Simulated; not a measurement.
**NaNiO2: parallel and opposed starts**

Wanted: the moments of NaNiO2 and the energy of each order that was tried.

Method: PBEsol with U = 6 eV on Ni d; plane-wave spin-polarised DFT, collinear, default PAW files, self-consistent single point.

The experiments to compare with:

“Ordering and Spin Waves in NaNiO2 : A Stacked Quantum Ferromagnet” (2004, arxiv:cond-mat/0409727) reports for NaNiO2, monoclinic Jahn-Teller distorted layered structure, by neutron diffraction (30 g polycrystalline, solid-state synthesis in O2): moment (ordered moment per Ni, approximate) about 1 μB [only stated as consistent with modelling of very weak magnetic Bragg peaks; no refined …].

Report form: the programs' logs are mostly left out.

## Step 1: The structure

Symmetry: C2/m, No. 12, monoclinic system. The conventional cell has a = 5.330 Å, b = 2.860 Å, c = 5.590 Å, α = 90.00°, β = 110.50°, γ = 90.00°. Nearest to Na lie 6 O at 2.29 to 2.34 Å. Nearest to Ni lie 6 O at 1.95 to 2.17 Å. Nearest to O lie 3 Ni at 1.95 to 2.17 Å and 3 Na at 2.29 to 2.34 Å. Farther neighbours and most contacts between anions are not listed.

## Step 2: Order 1, typed as ferro +

The first start has every moment pointing the same way.

The input, input.yaml:

```yaml
crystal:
  lattice:
    - [2.665, -1.43, 0.0]
    - [2.665, 1.43, 0.0]
    - [-1.9576592612, 0.0, 5.2359975379]
  atoms:
    - { symbol: Na, position: [0.5, 0.5, 0.5] }
    - { symbol: Ni, position: [0.0, 0.0, 0.0], spin: 2.0 }
    - { symbol: O, position: [0.278, 0.278, 0.795] }
    - { symbol: O, position: [0.722, 0.722, 0.205] }
magnetization:
  spin_polarized: true
kpoints:
  mp_grid: { grid: [12, 12, 6] }
hamiltonian:
  xc: pbesol
  hubbard:
    sites: [{ species: Ni, l: d, u_eff: 6.0 }]
    projectors: ortho-atomic
scf:
  occupations: { method: fermi_dirac, width: 0.05 }
checkpoint:
  write: ground.run
  compress: false
  write_wavefunctions: false
  write_every: 100000
```

The run is started by

```sh
$ dft run input.yaml --threads 4 --pin off --max-ram 8192MiB --backend cpu --events-out ev --progress --plain --runs-dir out
```

Elapsed: 23 s, on 4 threads of Intel Xeon at 2.70GHz, shared host; peak memory 1.7 GiB; 76 s of CPU time.

Site moment by atom:

```csv
atom,site moment (μB)
Na1,0.00
Ni2,1.14
O3,-0.09
O4,-0.09
```

The run ends ferromagnetic, with moments up to 1.14 μB.

## Step 3: Order 2, typed as antiferro q=(0,1/2,0) +−

Wavevectors q are in fractions of the reciprocal vectors of the first cell as typed.

Now an order with opposed moments, at the same cutoff and smearing.

To compare like with like, the orbital state of the lowest run so far is carried over.

The cell is doubled to 8 atoms to hold this order.

The input, input.yaml:

```yaml
crystal:
  lattice:
    - [2.665, -1.43, 0.0]
    - [5.33, 2.86, 0.0]
    - [-1.9576592612, 0.0, 5.2359975379]
  atoms:
    - { symbol: Na, position: [0.5, 0.25, 0.5] }
    - { symbol: Na, position: [0.5, 0.75, 0.5] }
    - { symbol: Ni, position: [0.0, 0.0, 0.0], spin: 2.0 }
    - { symbol: Ni, position: [0.0, 0.5, 0.0], spin: -2.0 }
    - { symbol: O, position: [0.278, 0.139, 0.795] }
    - { symbol: O, position: [0.278, 0.639, 0.795] }
    - { symbol: O, position: [0.722, 0.361, 0.205] }
    - { symbol: O, position: [0.722, 0.861, 0.205] }
magnetization:
  spin_polarized: true
kpoints:
  mp_grid: { grid: [12, 6, 6] }
hamiltonian:
  xc: pbesol
  hubbard:
    occupation_matrices:
      a1_more:
        matrix:
          - [0.9975, -0.0012, 0.0, -0.0002, 0.0]
          - [-0.0012, 0.9921, 0.0, -0.0038, 0.0]
          - [0.0, 0.0, 0.8166, 0.0, 0.1186]
          - [-0.0002, -0.0038, 0.0, 0.9944, 0.0]
          - [0.0, 0.0, 0.1186, 0.0, 0.9199]
      a1_less:
        matrix:
          - [0.9948, 0.0312, 0.0, 0.0251, 0.0]
          - [0.0312, 0.5231, 0.0, -0.3784, 0.0]
          - [0.0, 0.0, 0.5766, 0.0, 0.3027]
          - [0.0251, -0.3784, 0.0, 0.6952, 0.0]
          - [0.0, 0.0, 0.3027, 0.0, 0.7791]
    sites:
      - { site: 2, l: d, u_eff: 6.0, starting_ns: [{ spin: up, occupation_matrix: a1_more }, { spin: down, occupation_matrix: a1_less }] }
      - { site: 3, l: d, u_eff: 6.0, starting_ns: [{ spin: up, occupation_matrix: a1_less }, { spin: down, occupation_matrix: a1_more }] }
    projectors: ortho-atomic
scf:
  occupations: { method: fermi_dirac, width: 0.05 }
  lower_state_search: "off"
checkpoint:
  write: ground.run
  compress: false
  write_wavefunctions: false
  write_every: 100000
```

Wall time 54 s (4 threads); peak memory 1.6 GiB; 3.2 min of CPU time.

Site moment by atom:

```csv
atom,site moment (μB)
Na1,0.00
Na2,0.00
Ni3,1.09
Ni4,-1.09
O5,0.06
O6,-0.06
O7,-0.06
O8,0.06
```

The run ends antiferromagnetic, with moments up to 1.09 μB, 2.65 meV an atom above the first run in free energy.

## Step 4: Start 3: antiferro q=(0,0,1/2) +−

The density is converged from the given moments; the state reached depends on that start.

The shells start from the occupation matrices of the lowest run so far, in the hope that the orders share one orbital state.

The cell is doubled to 8 atoms to hold this order.

This run holds the same structure in another cell (b 6.049 → 3.024 Å, c 5.590 → 11.180 Å).

input.yaml, the sections that differ from step 3:

```yaml
crystal:
  lattice:
    - [2.665, -1.43, 0.0]
    - [2.665, 1.43, 0.0]
    - [-3.9153185224, 0.0, 10.4719950758]
  atoms:
    - { symbol: Na, position: [0.5, 0.5, 0.25] }
    - { symbol: Na, position: [0.5, 0.5, 0.75] }
    - { symbol: Ni, position: [0.0, 0.0, 0.0], spin: 2.0 }
    - { symbol: Ni, position: [0.0, 0.0, 0.5], spin: -2.0 }
    - { symbol: O, position: [0.278, 0.278, 0.3975] }
    - { symbol: O, position: [0.278, 0.278, 0.8975] }
    - { symbol: O, position: [0.722, 0.722, 0.1025] }
    - { symbol: O, position: [0.722, 0.722, 0.6025] }
kpoints:
  mp_grid: { grid: [12, 12, 3] }
# magnetization, hamiltonian, scf, checkpoint: as in step 3
```

It took 30 s on 4 threads; peak memory 1.1 GiB; 1.8 min of CPU time.

Site moment by atom:

```csv
atom,site moment (μB)
Na1,0.00
Na2,0.00
Ni3,1.13
Ni4,-1.13
O5,0.08
O6,-0.08
O7,-0.08
O8,0.08
```

The run ends antiferromagnetic, with moments up to 1.13 μB, 0.720 meV an atom above the first run in free energy.

## Step 5: Start 4: antiferro q=(1/2,1/2,0) +−

To compare like with like, the orbital state of the lowest run so far is carried over.

This order needs a doubled cell of 8 atoms.

This run holds the same structure in another cell (a 3.024 → 6.049 Å, b 3.024 → 5.330 Å, c 11.180 → 5.590 Å, α 108.0 → 110.5°, γ 56.4 → 28.2°).

input.yaml, the sections that differ from step 4:

```yaml
crystal:
  lattice:
    - [5.33, -2.86, 0.0]
    - [5.33, 0.0, 0.0]
    - [-1.9576592612, 0.0, 5.2359975379]
  atoms:
    - { symbol: Na, position: [0.0, 0.5, 0.5] }
    - { symbol: Na, position: [0.5, 0.5, 0.5] }
    - { symbol: Ni, position: [0.0, 0.0, 0.0], spin: 2.0 }
    - { symbol: Ni, position: [0.5, 0.0, 0.0], spin: -2.0 }
    - { symbol: O, position: [0.0, 0.278, 0.795] }
    - { symbol: O, position: [0.5, 0.278, 0.795] }
    - { symbol: O, position: [0.0, 0.722, 0.205] }
    - { symbol: O, position: [0.5, 0.722, 0.205] }
kpoints:
  mp_grid: { grid: [6, 12, 6] }
# magnetization, hamiltonian, scf, checkpoint: as in step 4
```

It took 16 s on 4 threads; peak memory 1 GiB.

The run ends antiferromagnetic, with moments up to 1.14 μB, 0.460 meV an atom below the first run in free energy.

## Step 6: Order 5, typed as antiferro q=(1/2,1/2,1/2) +−

The shells start from the occupation matrices of the lowest run so far, in the hope that the orders share one orbital state.

This order needs a doubled cell of 8 atoms.

This run holds the same structure in another cell (c 5.590 → 5.474 Å, α 110.5 → 82.6°, β 108.0 → 76.3°).

The input, input.yaml:

```yaml
crystal:
  lattice:
    - [5.33, -2.86, 0.0]
    - [5.33, 0.0, 0.0]
    - [0.7073407388, -1.43, 5.2359975379]
  atoms:
    - { symbol: Na, position: [0.75, 0.5, 0.5] }
    - { symbol: Na, position: [0.25, 0.5, 0.5] }
    - { symbol: Ni, position: [0.0, 0.0, 0.0], spin: 2.0 }
    - { symbol: Ni, position: [0.5, 0.0, 0.0], spin: -2.0 }
    - { symbol: O, position: [0.6025, 0.278, 0.795] }
    - { symbol: O, position: [0.1025, 0.278, 0.795] }
    - { symbol: O, position: [0.8975, 0.722, 0.205] }
    - { symbol: O, position: [0.3975, 0.722, 0.205] }
magnetization:
  spin_polarized: true
kpoints:
  mp_grid: { grid: [11, 11, 11] }
hamiltonian:
  xc: pbesol
  hubbard:
    occupation_matrices:
      a1_more:
        matrix:
          - [0.9979, -0.0006, 0.0, -0.0004, 0.0]
          - [-0.0006, 0.9951, 0.0, -0.002, 0.0]
          - [0.0, 0.0, 0.8197, 0.0, 0.1267]
          - [-0.0004, -0.002, 0.0, 0.9966, 0.0]
          - [0.0, 0.0, 0.1267, 0.0, 0.908]
      a1_less:
        matrix:
          - [0.9932, 0.0343, 0.0, 0.0289, 0.0]
          - [0.0343, 0.5315, 0.0, -0.3757, 0.0]
          - [0.0, 0.0, 0.5623, 0.0, 0.2981]
          - [0.0289, -0.3757, 0.0, 0.6933, 0.0]
          - [0.0, 0.0, 0.2981, 0.0, 0.7913]
    sites:
      - { site: 2, l: d, u_eff: 6.0, starting_ns: [{ spin: up, occupation_matrix: a1_more }, { spin: down, occupation_matrix: a1_less }] }
      - { site: 3, l: d, u_eff: 6.0, starting_ns: [{ spin: up, occupation_matrix: a1_less }, { spin: down, occupation_matrix: a1_more }] }
    projectors: ortho-atomic
scf:
  occupations: { method: fermi_dirac, width: 0.05 }
  lower_state_search: "off"
checkpoint:
  write: ground.run
  compress: false
  write_wavefunctions: false
  write_every: 100000
```

Elapsed: 36 s, on 4 threads; peak memory 2.1 GiB; 2.3 min of CPU time.

The run ends antiferromagnetic, with moments up to 1.13 μB.

## Step 7: Start 6: antiferro q=(0,1/2,1/2) +−

To compare like with like, the orbital state of the lowest run so far is carried over.

This order needs a doubled cell of 8 atoms.

This run holds the same structure in another cell (a 6.049 → 3.024 Å, b 5.330 → 6.049 Å, α 82.6 → 76.3°, β 76.3 → 90.6°, γ 28.2 → 56.4°).

input.yaml, the sections that differ from step 6:

```yaml
crystal:
  lattice:
    - [2.665, -1.43, 0.0]
    - [5.33, 2.86, 0.0]
    - [0.7073407388, 1.43, 5.2359975379]
  atoms:
    - { symbol: Na, position: [0.5, 0.0, 0.5] }
    - { symbol: Na, position: [0.5, 0.5, 0.5] }
    - { symbol: Ni, position: [0.0, 0.0, 0.0], spin: 2.0 }
    - { symbol: Ni, position: [0.0, 0.5, 0.0], spin: -2.0 }
    - { symbol: O, position: [0.278, 0.7415, 0.795] }
    - { symbol: O, position: [0.278, 0.2415, 0.795] }
    - { symbol: O, position: [0.722, 0.2585, 0.205] }
    - { symbol: O, position: [0.722, 0.7585, 0.205] }
kpoints:
  mp_grid: { grid: [11, 6, 5] }
# magnetization, hamiltonian, scf, checkpoint: as in step 6
```

Elapsed: 39 s, on 4 threads; peak memory 1.3 GiB; 2.4 min of CPU time.

The run ends antiferromagnetic, with moments up to 1.10 μB, 2.12 meV an atom above the first run in free energy.

## Step 8: Run 7 (ferro +)

An open shell under U can end in several orbital states, so this order is run again from the occupation matrices of the lowest run so far.

The input, input.yaml:

```yaml
crystal:
  lattice:
    - [2.665, -1.43, 0.0]
    - [2.665, 1.43, 0.0]
    - [-1.9576592612, 0.0, 5.2359975379]
  atoms:
    - { symbol: Na, position: [0.5, 0.5, 0.5] }
    - { symbol: Ni, position: [0.0, 0.0, 0.0], spin: 2.0 }
    - { symbol: O, position: [0.278, 0.278, 0.795] }
    - { symbol: O, position: [0.722, 0.722, 0.205] }
magnetization:
  spin_polarized: true
kpoints:
  mp_grid: { grid: [12, 12, 6] }
hamiltonian:
  xc: pbesol
  hubbard:
    occupation_matrices:
      a1_more:
        matrix:
          - [0.9979, -0.0006, 0.0, -0.0004, 0.0]
          - [-0.0006, 0.9951, 0.0, -0.002, 0.0]
          - [0.0, 0.0, 0.8197, 0.0, 0.1267]
          - [-0.0004, -0.002, 0.0, 0.9966, 0.0]
          - [0.0, 0.0, 0.1267, 0.0, 0.908]
      a1_less:
        matrix:
          - [0.9932, 0.0343, 0.0, 0.0289, 0.0]
          - [0.0343, 0.5315, 0.0, -0.3757, 0.0]
          - [0.0, 0.0, 0.5623, 0.0, 0.2981]
          - [0.0289, -0.3757, 0.0, 0.6933, 0.0]
          - [0.0, 0.0, 0.2981, 0.0, 0.7913]
    sites:
      - { site: 1, l: d, u_eff: 6.0, starting_ns: [{ spin: up, occupation_matrix: a1_more }, { spin: down, occupation_matrix: a1_less }] }
    projectors: ortho-atomic
scf:
  occupations: { method: fermi_dirac, width: 0.05 }
  lower_state_search: "off"
checkpoint:
  write: ground.run
  compress: false
  write_wavefunctions: false
  write_every: 100000
```

It took 13 s on 4 threads; peak memory 0.69 GiB; 46 s of CPU time.

The run ends ferromagnetic, with moments up to 1.14 μB.

It ends on the same state as the earlier run of this order.

## Step 9: Order 8, typed as antiferro q=(0,0,1/2) +−

The same order again, its shells started from the orbital state of the lowest run.

input.yaml, as its differences from that of step 8:

```diff
@@ -4,8 +4,12 @@
     - [2.665, 1.43, 0.0]
-    - [-1.9576592612, 0.0, 5.2359975379]
+    - [-3.9153185224, 0.0, 10.4719950758]
   atoms:
-    - { symbol: Na, position: [0.5, 0.5, 0.5] }
+    - { symbol: Na, position: [0.5, 0.5, 0.25] }
+    - { symbol: Na, position: [0.5, 0.5, 0.75] }
     - { symbol: Ni, position: [0.0, 0.0, 0.0], spin: 2.0 }
-    - { symbol: O, position: [0.278, 0.278, 0.795] }
-    - { symbol: O, position: [0.722, 0.722, 0.205] }
+    - { symbol: Ni, position: [0.0, 0.0, 0.5], spin: -2.0 }
+    - { symbol: O, position: [0.278, 0.278, 0.3975] }
+    - { symbol: O, position: [0.278, 0.278, 0.8975] }
+    - { symbol: O, position: [0.722, 0.722, 0.1025] }
+    - { symbol: O, position: [0.722, 0.722, 0.6025] }
 magnetization:
@@ -13,3 +17,3 @@
 kpoints:
-  mp_grid: { grid: [12, 12, 6] }
+  mp_grid: { grid: [12, 12, 3] }
 hamiltonian:
@@ -33,3 +37,4 @@
     sites:
-      - { site: 1, l: d, u_eff: 6.0, starting_ns: [{ spin: up, occupation_matrix: a1_more }, { spin: down, occupation_matrix: a1_less }] }
+      - { site: 2, l: d, u_eff: 6.0, starting_ns: [{ spin: up, occupation_matrix: a1_more }, { spin: down, occupation_matrix: a1_less }] }
+      - { site: 3, l: d, u_eff: 6.0, starting_ns: [{ spin: up, occupation_matrix: a1_less }, { spin: down, occupation_matrix: a1_more }] }
     projectors: ortho-atomic
```

The job ended after 27 s (4 threads; peak memory 1.1 GiB).

The run ends antiferromagnetic, with moments up to 1.13 μB, 0.720 meV an atom above the first run in free energy.

It ends on the same state as the earlier run of this order.

## Step 10: Start 9: antiferro q=(0,1/2,0) +−

An open shell under U can end in several orbital states, so this order is run again from the occupation matrices of the lowest run so far.

input.yaml, the sections that differ from step 9:

```yaml
crystal:
  lattice:
    - [2.665, -1.43, 0.0]
    - [5.33, 2.86, 0.0]
    - [-1.9576592612, 0.0, 5.2359975379]
  atoms:
    - { symbol: Na, position: [0.5, 0.25, 0.5] }
    - { symbol: Na, position: [0.5, 0.75, 0.5] }
    - { symbol: Ni, position: [0.0, 0.0, 0.0], spin: 2.0 }
    - { symbol: Ni, position: [0.0, 0.5, 0.0], spin: -2.0 }
    - { symbol: O, position: [0.278, 0.139, 0.795] }
    - { symbol: O, position: [0.278, 0.639, 0.795] }
    - { symbol: O, position: [0.722, 0.361, 0.205] }
    - { symbol: O, position: [0.722, 0.861, 0.205] }
kpoints:
  mp_grid: { grid: [12, 6, 6] }
# magnetization, hamiltonian, scf, checkpoint: as in step 9
```

Elapsed: 51 s, on 4 threads; peak memory 1.6 GiB; 3.1 min of CPU time.

The run ends antiferromagnetic, with moments up to 1.09 μB, 2.65 meV an atom above the first run in free energy.

It ends on the same state as the earlier run of this order.

## Step 11: Energies of the orders

Lowest of the starts tried; no proof of the ground state. Ranking, by row:

```csv
typed order,final state,order kept,energy over the lowest (meV an atom),energy (meV a magnetic atom),largest moment (μB),net moment (μB a cell),atoms
"antiferro q=(1/2,1/2,0) +-",antiferromagnetic,yes,0,0,1.136,0,8
ferro +,ferromagnetic,yes,0.46,1.838,1.139,1,4
"antiferro q=(1/2,1/2,1/2) +-",antiferromagnetic,yes,0.498,1.992,1.132,0,8
"antiferro q=(0,0,1/2) +-",antiferromagnetic,yes,1.18,4.719,1.13,0,8
"antiferro q=(0,1/2,1/2) +-",antiferromagnetic,yes,2.584,10.34,1.101,0,8
"antiferro q=(0,1/2,0) +-",antiferromagnetic,yes,3.109,12.43,1.095,0,8
```

## Step 12: Against a Heisenberg model

Couplings from a run on the lowest state (constrained moments), for some of the shells:

```csv
pair,distance (Å),mean J (meV),range within the shell (meV)
Ni–Ni,2.86,2.42,0
Ni–Ni,3.02,-0.518,0
Ni–Ni,5.05,0.0207,0
Ni–Ni,5.33,-0.0754,0
Ni–Ni,5.47,0.0260,0
Ni–Ni,5.59,-0.0047,0
Ni–Ni,5.72,0.0230,0
Ni–Ni,6.05,0.921,0
```

With E = −Σ J e·e over ordered pairs, summed pair by pair out to 11.54 Å, the orders cost (meV a magnetic atom):

```csv
typed order,self-consistent,from the couplings
"antiferro q=(1/2,1/2,0) +-",0.0,0.0
ferro +,1.8,3.8
"antiferro q=(1/2,1/2,1/2) +-",2.0,2.0
"antiferro q=(0,0,1/2) +-",4.7,5.6
"antiferro q=(0,1/2,1/2) +-",10.3,11.3
"antiferro q=(0,1/2,0) +-",12.4,13.0
```

## Step 13: Results

| Quantity | Value |
| --- | --- |
| lowest state found | antiferromagnetic (typed antiferro q=(1/2,1/2,0) +−) |
| largest site moment in that state | 1.14 μB |
| net moment a cell in that state | 0 μB |
| next state | ferromagnetic, 1.84 meV a magnetic atom higher |

**Reading.** Of the runs that finished, the antiferromagnetic state from the start «antiferro q=(1/2,1/2,0) +−» lies lowest, with moments up to 1.14 μB, 1.8 meV a magnetic atom below the next, a ferromagnetic state. The two lowest states lie so close that the mesh, the functional or spin–orbit coupling could swap them. The moments on Ni change by no more than 4 % between the orders, so they keep their size. The couplings rank the orders otherwise than the self-consistent runs; why was not tested. These are free energies at a smearing of 0.05 eV.

What this leaves open: The k meshes of the cells are not all equivalent, which blurs small differences. Only free energies at a smearing of 0.05 eV are compared; with states at the Fermi level the differences shift at zero width. Only the starts of this study were tried; further patterns, canted and longer-period orders are not in the ranking. Computed site moments are spin alone, inside a sphere; measured ones hold the orbital part as well. The cell is a database entry; whether it is the phase that this substance takes at low temperature was not checked, so the results belong to this structure alone. The program's own search for lower states was off in the run that this rests on.

Computed beside measured:

| quantity | measured | PBEsol with U = 6 eV on Ni d |
| --- | --- | --- |
| moment (Ni) (μB) | 1 | 1.14 (+13.6 %) |

Measured values from arxiv:cond-mat/0409727 (2004).

How well it matches: The moment is off by +13.6 %. No cell relaxation is part of this session.

[Logs and program files are shortened in this print: banners, set-up blocks, solver, clock and traceback lines can be left out without a mark of their own.]

[Logs are printed without paths, hosts, clocks, repeated set-up lines and the standing remarks that a program may print on its own settings, such as how far it seeks lower states.]

[Hosts, paths, dates, database ids (printed as entryN), source tags and the programs' standing remarks are cut or masked in the printed files.]

[Where a cell is said to come from a database of computed structures, the database is the Materials Project.]
